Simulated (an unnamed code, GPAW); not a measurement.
## InGaSe2 (model structure): second-harmonic generation and kin

Aim: the second-order susceptibility of InGaSe2 (model structure), which has no centre of inversion. The structure is a model built here, which may or may not match a known phase. The cell is first relaxed with the unnamed code.

Method: DFT, revPBE, plane-wave PAW (GPAW data sets), scalar-relativistic, independent-particle second-harmonic generation, in GPAW 26.7.0.

### Step 1. Set-up

The cell holds 4 atoms: 1 In, 2 Se and 1 Ga. Its edges and angles: a = 3.915 Å, b = 3.915 Å, c = 33.643 Å, α = 90.0°, β = 90.0°, γ = 60.0°. The Ga of the upper face replaced by In in a single layer of GaSe. Vacuum lies along c. The height across the vacuum is the one that the program set for its solve, not the one typed.

### Step 2. Relaxation

Spectra hang on bond lengths, so the cell is first brought to its minimum.

This step: DFT, revPBE, plane-wave PAW, default files, scalar-relativistic, relaxation (unnamed code).

Contents of input.yaml:

```yaml
crystal:
  lattice:
    - [3.9145426182, 0.0, 0.0]
    - [1.9572713091, 3.3900933516, 0.0]
    - [0.0, 0.0, 20.74487116]
  atoms:
    - { symbol: In, position: [0.0, 0.0, 0.56086534] }
    - { symbol: Se, position: [0.6666666667, 0.6666666667, 0.61861566] }
    - { symbol: Se, position: [0.6666666667, 0.6666666667, 0.38138434] }
    - { symbol: Ga, position: [0.0, 0.0, 0.43908341] }
  periodic: [true, true, false]
kpoints:
  mp_grid: { grid: [7, 7, 1] }
scf:
  occupations: { method: fermi_dirac, width: 0.05 }
hamiltonian:
  xc: revpbe
output:
  forces: true
  stress: true
relax:
  f_tol: 0.02
  max_steps: 50
  cell: {}
```

The run is started by

```console
$ dft run input.yaml --threads 1 --pin off --max-ram 4096MiB --backend cpu --events-out ev --progress --plain --runs-dir out
```

Numbers of over 12 decimals in the logs are rounded to 6 here.

The program printed:

```text
[...]
cell:  # Å, volume = 463.2011 Å³
    - [3.987257, 0, 0]
    - [1.993629, 3.453066, 0]
    - [0, 0, 33.642666]
  atoms:
    - { symbol: In, position: [1.7898959879568024e-17, 0, 0.346432] }
    - { symbol: Se, position: [0.666667, 0.666667, 0.386253] }
    - { symbol: Se, position: [0.666667, 0.666667, 0.233589] }
    - { symbol: Ga, position: [1.0906624836766526e-17, 0, 0.266942] }
[key lines of the parts left out:]
SCF converged after 10 iterations
Free energy (F): -20339.874382 eV
Fermi energy:    -5.098084 eV
P = ½ c Tr σ = 0.0119 N/m
```

It took 69 s on 1 thread of Arm Neoverse V1, shared host; peak memory 0.58 GiB.

With the open boundary the program solves in a cell lengthened to 33.6 Å along the normal; volumes below are of that cell.

Relaxation path:

```csv
step,energy less that of the first step (eV),largest force component (eV/Å),volume (Å³)
1,0.0000,1.4030,446.46
2,-0.1863,0.5718,453.92
3,-0.2135,0.0749,458.30
4,-0.2152,0.0214,461.34
5,-0.2154,0.0072,463.20
6*,-0.2162,0.0071,463.20
```

Relaxation steps marked * repeat the geometry before them on a plane-wave basis chosen anew for their cell, so energy and pressure can jump there.

The run keeps the 6 symmetry operations that it works with, so distortions that break them were not tested.

```csv
cell as run,before,after,change
a (Å),3.915,3.987,+1.9 %
b (Å),3.915,3.987,+1.9 %
```

The atoms that moved most (Å, along periodic axes as changes of fractional coordinates times the final cell, across vacuum about the mean position):

```csv
atom,dx,dy,dz,length
Se2,0.000,0.000,0.161,0.161
Ga4,0.000,0.000,-0.128,0.128
Se3,0.000,0.000,-0.053,0.053
In1,0.000,0.000,0.020,0.020
```

The relaxed structure:

```cif
data_structure
_symmetry_space_group_name_H-M 'P 1'
_symmetry_Int_Tables_number 1
_cell_length_a 3.9873
_cell_length_b 3.9873
_cell_length_c 33.6427
_cell_angle_alpha 90.000
_cell_angle_beta 90.000
_cell_angle_gamma 60.000
_cell_volume 463.20
loop_
_atom_site_label
_atom_site_type_symbol
_atom_site_fract_x
_atom_site_fract_y
_atom_site_fract_z
_atom_site_occupancy
In1 In 0.00000 0.00000 0.34643 1
Se2 Se 0.66667 0.66667 0.38625 1
Se3 Se 0.66667 0.66667 0.23359 1
Ga4 Ga 0.00000 0.00000 0.26694 1
```

The relaxation ends with a largest force component of 0.0071 eV/Å.

### Step 3. Ground state

The self-consistent density comes first; it also tells whether there is a gap, which decides the occupations and the need for a Drude term.

This step: DFT, revPBE, plane-wave PAW (GPAW data sets), scalar-relativistic, ground state (GPAW 26.7.0).

The cell differs from the one that the last finished run ended in (c 33.643 → 20.745 Å).

Contents of gs.py:

```python
from ase import Atoms
from ase.dft.bandgap import bandgap
from gpaw import GPAW, PW, FermiDirac

atoms = Atoms(['In', 'Se', 'Se', 'Ga'],
              cell=[[3.987257418903, -0.000000000029, 0.000000000000],
                    [1.993628709476, 3.453066216183, 0.000000000000],
                    [0.000000000000, 0.000000000000, 20.744871160000]],
              scaled_positions=[[0.000000000000, 0.000000000000, 0.559211514800],
                                [0.666666666667, 0.666666666667, 0.623790443300],
                                [0.666666666667, 0.666666666667, 0.376209556700],
                                [0.000000000000, 0.000000000000, 0.430298862300]],
              pbc=[True, True, False])
atoms.calc = GPAW(mode=PW(500), xc='revPBE', kpts={'size': (7, 7, 1), 'gamma': True},
                  occupations=FermiDirac(0.05), maxiter=150, txt='gs.txt')
print('energy (eV)', atoms.get_potential_energy())
print('Fermi level (eV)', atoms.calc.get_fermi_level())
print('valence electrons', atoms.calc.get_number_of_electrons())
print('gap (eV)', bandgap(atoms.calc, output=None)[0])
print('direct gap (eV)', bandgap(atoms.calc, direct=True, output=None)[0])
atoms.calc.write('gs.gpw')
```

The run is started by

```console
$ OMP_NUM_THREADS=1 python gs.py
```

The program printed:

```text
__  _  _
 | _ |_)|_||  |
 |__||  | ||/\| - 26.7.0

Versions:
  Python: 3.12.14
  ASE:    3.29.0
  Numpy:  2.5.5
  Scipy:  1.18.1
  Libxc:  7.0.0

Input parameters:
  mode=PW(ecut=500.0),
  kpts=MonkhorstPack(size=(7, 7, 1), gamma=True),
  maxiter=150,
  occupations=Occupations(name='fermi-dirac', width=0.05, fixmagmom=False),
  xc=XC(name='revPBE')

Diagonalizing LCAO Hamiltonian
Converting LCAO to pw mode

[...]
|         19 |         3.361 |     0.000 |
|         20 |         4.098 |     0.000 |

Gap: 1.294 eV
Transition (v -> c):
  (s=0, k=1, n=13, [0.14, 0.14, 0.00]) -> (s=0, k=0, n=14, [0.00, 0.00, 0.00])
Direct/indirect transitions are different
Direct gap: 1.378 eV
Transition at: (s=0, k=0, n=13, [0.00, 0.00, 0.00])
vacuum-level: 3.717  # V

--- standard output ---
energy (eV) -13.794367
Fermi level (eV) -1.387462
valence electrons 28.0
gap (eV) 1.293982
direct gap (eV) 1.377866
[key lines of the parts left out:]
Converged in 11 steps
Free energy:     -13.794368
dipole moment: (-32.817426, -18.947149, -0.014735)  # |e|*Ang
```

Numbers from this step:

- energy: -13.79 eV
- Fermi energy: -1.387 eV
- gap on the k-mesh: 1.294 eV
- direct gap on the mesh: 1.378 eV
- electrons: 28

There is a gap, 1.29 eV on this mesh (points off the mesh can give less).

### Step 4. Momentum matrix elements

Second-order sums need momentum matrix elements between all pairs of bands on a mesh that isn't folded by the point group.

This step: DFT, revPBE, plane-wave PAW (GPAW data sets), scalar-relativistic, bands at fixed density, momentum matrix elements (GPAW 26.7.0).

Contents of nlo.py:

```python
from ase.dft.bandgap import bandgap
from gpaw import GPAW, FermiDirac
from gpaw.nlopt.matrixel import make_nlodata

calc = GPAW('gs.gpw').fixed_density(kpts={'size': (18, 18, 1), 'gamma': True}, nbands=36, convergence={'bands': 30},
                                    occupations=FermiDirac(0.001), symmetry={'point_group': False, 'time_reversal': True}, txt='nlo.txt')
print('gap (eV)', bandgap(calc, output=None)[0])
print('direct gap (eV)', bandgap(calc, direct=True, output=None)[0])
print('top band over the Fermi level (eV)', min(calc.get_eigenvalues(kpt=k)[29] for k in range(len(calc.get_ibz_k_points()))) - calc.get_fermi_level())
calc.write('nlo.gpw', mode='all')
make_nlodata('nlo.gpw', ni=0, nf=30).write('mml.npz')
```

The run is started by

```console
$ OMP_NUM_THREADS=1 python nlo.py
```

The program printed:

```text
Diagonalizing LCAO Hamiltonian
Converting LCAO to pw mode
convergence criteria:
- Maximum integral of absolute [eigenst]ate change: 4e-08 eV^2 / valence electron
maximum number of iterations: 150

SCF iterations
|iter     |      energy | eigst |  dens |
|iter:   1||             | +2.29 |       |
|iter:   2||             | +1.16 |       |
|iter:   3||             | +0.41 |       |
[...]
|iter:  10||             | -5.98 |       |
|iter:  11||             | -6.80 |       |
|iter:  12||             | -7.43c|       |
SCF steps: 12
  __  _  _
 | _ |_)|_||  |
[...]
Python: 3.12.14
  ASE:    3.29.0
  Numpy:  2.5.5
  Scipy:  1.18.1
  Libxc:  7.0.0

Input parameters:
  mode=PW(ecut=500.0),
  convergence={'bands': 30},
  gpts=array([ 21,  21, 108]),
  kpts=MonkhorstPack(size=(18, 18, 1), gamma=True),
  maxiter=150,
  nbands=36,
  occupations=Occupations(name='fermi-dirac', width=0.001, fixmagmom=False),
  parallel={},
  symmetry=Symmetry(point_group=False),
  xc=XC(name='revPBE')

--- standard output ---
gap (eV) 1.291812
direct gap (eV) 1.377866
top band over the Fermi level (eV) 9.277676
Calculating momentum matrix elements for spin channel 0.
```

### Step 5. Second-harmonic generation

χ(2) couples two photons to one and vanishes in a crystal with a centre of inversion.

This step: DFT, revPBE, plane-wave PAW (GPAW data sets), scalar-relativistic, independent-particle second-harmonic generation (GPAW 26.7.0).

Contents of shg.py:

```python
import numpy as np
from gpaw.mpi import world
from gpaw.nlopt.basic import NLOData
from gpaw.nlopt.shg import get_shg

nlodata = NLOData.load('mml.npz', comm=world)
w = np.linspace(0.05, 6, 121)
for pol in ['xxy', 'xxz', 'zxx', 'zzz']:
    x = get_shg(nlodata, freqs=w, eta=0.1, pol=pol, eshift=1.0, gauge='lg', out_name=f'shg_{pol}.npy')
    np.savetxt(f'shg_{pol}.txt', np.c_[w, x[1].real * 1e12, x[1].imag * 1e12], fmt='%.5g', header='eV, Re and Im chi(2) in pm/V')
```

The run is started by

```console
$ OMP_NUM_THREADS=1 python shg.py
```

The program printed:

```text

--- standard output ---
Calculating SHG spectrum (in 1 cores).
Calculation in the lg gauge for element xxy.

Calculating SHG spectrum (in 1 cores).
Calculation in the lg gauge for element xxz.

Calculating SHG spectrum (in 1 cores).
Calculation in the lg gauge for element zxx.

Calculating SHG spectrum (in 1 cores).
Calculation in the lg gauge for element zzz.
```

Numbers from this step:

```
largest chi(2) component at low energy : 55.50 nm pm/V
largest chi(2) at a resonance          : 420.9 nm pm/V
```

Table of |χ(2)(−2ω;ω,ω)| by pump photon energy; values in nm pm/V:

```csv
pump photon energy (eV),xxy,xxz,zxx,zzz
0.25,56.6,5.08,2.43,16.2
0.50,60.4,5.05,2.35,18.8
0.75,67.9,4.66,1.83,24.8
1.00,81.9,3.57,7.99,40.1
1.25,111,27.2,70.2,78.3
1.50,138,86.5,90.0,91.2
1.75,177,102,68.1,153
2.00,188,89.6,100,207
2.25,266,115,157,173
2.50,376,138,123,88.6
2.75,385,103,122,126
3.00,417,56.4,68.5,379
3.25,282,10.8,80.1,169
3.50,215,56.2,104,109
3.75,228,71.0,74.4,261
4.00,85.0,24.6,18.6,141
4.25,87.6,21.7,58.7,92.0
4.50,140,17.6,73.2,38.6
4.75,147,66.8,168,22.4
5.00,149,75.4,216,60.2
5.25,39.9,29.9,68.4,33.8
5.50,69.1,16.4,32.1,24.0
5.75,53.9,13.5,20.8,14.5
6.00,31.6,5.14,17.0,11.2
```

### Step 6. Shift current

Without inversion, absorption moves charge within the cell, which gives a direct current under uniform light.

This step: DFT, revPBE, plane-wave PAW (GPAW data sets), scalar-relativistic, independent-particle shift current (GPAW 26.7.0).

Contents of shift.py:

```python
import numpy as np
from ase.units import Ha
from gpaw.mpi import world
from gpaw.nlopt.basic import NLOData
from gpaw.nlopt.shift import get_shift

nlodata = NLOData.load('mml.npz', comm=world)
w = np.linspace(0.0, 8, 121)
for pol in ['xxy', 'xxz', 'zxx', 'zzz']:
    x = get_shift(nlodata, freqs=w, eta=0.1, pol=pol, eshift=1.0 / Ha, Etol=0.01, out_name=f'shift_{pol}.npy')
    np.savetxt(f'shift_{pol}.txt', np.c_[w, x[1].real * 1e6], fmt='%.5g', header='eV, sigma in uA/V^2')
```

The run is started by

```console
$ OMP_NUM_THREADS=1 python shift.py
```

The program printed:

```text

--- standard output ---
Calculating shift current (in 1 cores).
Calculation for element xxy.

Calculating shift current (in 1 cores).
Calculation for element xxz.

Calculating shift current (in 1 cores).
Calculation for element zxx.

Calculating shift current (in 1 cores).
Calculation for element zzz.
```

Numbers from this step:

| Quantity | Value |
| --- | --- |
| largest shift conductivity in size | 32.48 nm uA/V² |

Table of shift-current conductivity by photon energy; values in nm uA/V²:

```csv
photon energy (eV),xxy,xxz,zxx,zzz
0.00,0,0,0,0
0.25,0.0197,0.00775,-0.00737,-0.0135
0.50,0.0402,0.0157,-0.0153,-0.0281
0.75,0.0625,0.0240,-0.0243,-0.0448
1.00,0.0877,0.0328,-0.0354,-0.0655
1.25,0.118,0.0418,-0.0501,-0.0934
1.50,0.155,0.0500,-0.0714,-0.134
1.75,0.205,0.0519,-0.106,-0.203
2.00,0.279,0.0196,-0.172,-0.343
2.25,0.413,-0.363,-0.347,-0.845
2.50,0.862,-1.64,-1.34,-3.40
2.75,1.78,0.859,-3.18,-4.12
3.00,3.04,1.51,-4.21,-4.52
3.25,4.89,3.30,-2.27,-7.92
3.50,8.86,2.81,0.614,-12.1
3.75,10.5,3.49,-3.26,-11.3
4.00,11.4,6.75,0.207,-9.04
4.25,11.1,11.5,-4.28,2.63
4.50,19.0,4.03,-3.72,5.85
4.75,23.8,4.99,-6.81,2.71
5.00,5.65,13.6,-13.3,1.58
5.25,6.42,14.1,-6.09,0.388
5.50,18.0,7.72,-0.664,-1.01
5.75,30.1,7.77,7.04,-0.698
6.00,32.5,26.3,-1.94,-5.01
6.25,25.4,26.3,0.812,-10.6
6.50,16.0,16.8,1.62,-15.7
6.75,16.8,0.987,-2.53,-9.72
7.00,20.3,-9.21,-13.4,-5.48
7.25,24.8,-11.6,-1.48,-10.2
7.50,12.8,-4.39,-1.98,-4.84
7.75,1.64,-4.00,-1.77,-5.81
8.00,0.493,-6.77,1.41,0.446
```

### Step 7. Summary of results

```
largest chi(2) component at low energy (second-harmonic generation, xxy, scissors 1 eV) : 55.5 nm pm/V
largest shift conductivity in size (shift current, scissors 1 eV)                       : 32.5 nm uA/V²
```

**Reading.** The largest component at low energy is 55.5 nm pm/V with a scissors shift of 1 eV; the highest resonance of the components run reaches 421 nm pm/V on the program's fine grid, a height that hangs on mesh and broadening. Heights and fine structure depend on the k-mesh and the broadening typed. These are independent-particle sums without local fields or excitons; the scissors shift is typed, and χ(2) falls as the gap grows. The scripts print values over the cell's volume; the tables give them times the cell height, 2.07 nm.

[Machine, clock and banner lines and Python warnings are left out of the logs.]

[Logs are printed without paths, hosts, clocks, repeated set-up lines and the standing remarks that a program may print on its own settings, such as how far it seeks lower states.]

[Hosts, paths, dates, database ids (printed as entryN), source tags and the programs' standing remarks are cut or masked in the printed files.]
